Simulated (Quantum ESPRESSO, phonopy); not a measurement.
# Li: pressure against volume, fitted and tested on a withheld row

System: Li, 1 Li in the cell, space group Im-3m. From the study “Li (Im-3m): a volume series of phonon spectra”.

Method: DFT LDA, scalar-relativistic, plane waves, GBRV ultrasoft pseudopotentials (Quantum ESPRESSO 7.5). Settings shared by all rows: cutoff 45 Ry. Imaginary modes appear at V/V0 = 0.98, 1, 1.02, 1.04, 1.06 and 1.085, so too few stable volumes remain for a free-energy fit. The supercell is small, so only a few wavevectors are exact. In a metal soft modes also hang on the k-mesh and the smearing, which were not converged here.

The table, with one value held back:

```
volume (Å³/atom)  pressure (GPa)
          18.629           0.300
          19.009          -0.015
           19.39          -0.305
           19.77          -0.570
           20.15          -0.813
          20.625               ?
```

What pressure should the row at volume = 20.625 Å³/atom hold? Fit a suitable law to the other rows.

**Law.** The bulk modulus is B = −dP/d ln V, and it changes with volume, so the pressure is fitted as a parabola in u = ln(V/19.77). In symbols, P = c0 + c1 u + c2 u², with pressure in GPa.

**Fit.** Least squares on 5 rows gives c0 = -0.57027, c1 = -13.2025 and c2 = 24.1483.

```
volume (Å³/atom)          u  computed      fit  computed − fit
          18.629  -0.059446     0.300   0.2999          0.0001
          19.009  -0.039253    -0.015  -0.0148         -0.0002
           19.39  -0.019408    -0.305  -0.3049         -0.0001
           19.77          0    -0.570  -0.5703          0.0003
           20.15   0.019039    -0.813  -0.8129         -0.0001
```

At V = 19.77, where u = 0, the slope gives B = −dP/d ln V = 13.2 GPa. The fit crosses zero pressure at u = -0.0402, V = 18.99 Å³/atom.

**Prediction.** At volume = 20.625 Å³/atom, u = 0.042338, so the law predicts -1.0860 GPa. The computed value is -1.091 GPa, 0.0050 below the prediction (0.5 % of it). The row lies beyond the fitted rows, so this is an extrapolation. The miss is 31 times the rms residual of the fit, 0.0002.

Wall times in the study that this comes from, which may hold more runs than are used here (Quantum ESPRESSO's pw.x, LDA, Li, cutoff 45 Ry), all on 8 MPI ranks of Arm Neoverse V2, shared host:

| run | atoms | k-mesh | supercell | runs | wall time |
| --- | --- | --- | --- | --- | --- |
| SCF | 1 | 8×8×8 | – | 1 | 0.91 s |
| cell relaxation | 1 | 14×14×14 | – | 1 | 4.7 s |
| SCF | 1 | 16×16×16 | – | 6 | 1.6 to 1.8 s each |
| SCF | 27 in the unit cell | 5×5×5 | 3×3×3 | 5 | 93 s to 1.7 min each |
| SCF | 27 in the unit cell | 4×4×4 | 3×3×3 | 1 | 78 s |

[Logs are printed without paths, hosts, clocks, repeated set-up lines and the standing remarks that a program may print on its own settings, such as how far it seeks lower states.]

[Hosts, paths, dates, database ids (printed as entryN), source tags and the programs' standing remarks are cut or masked in the printed files.]

[A step with changed settings may run another functional than the one named; its input shows which.]
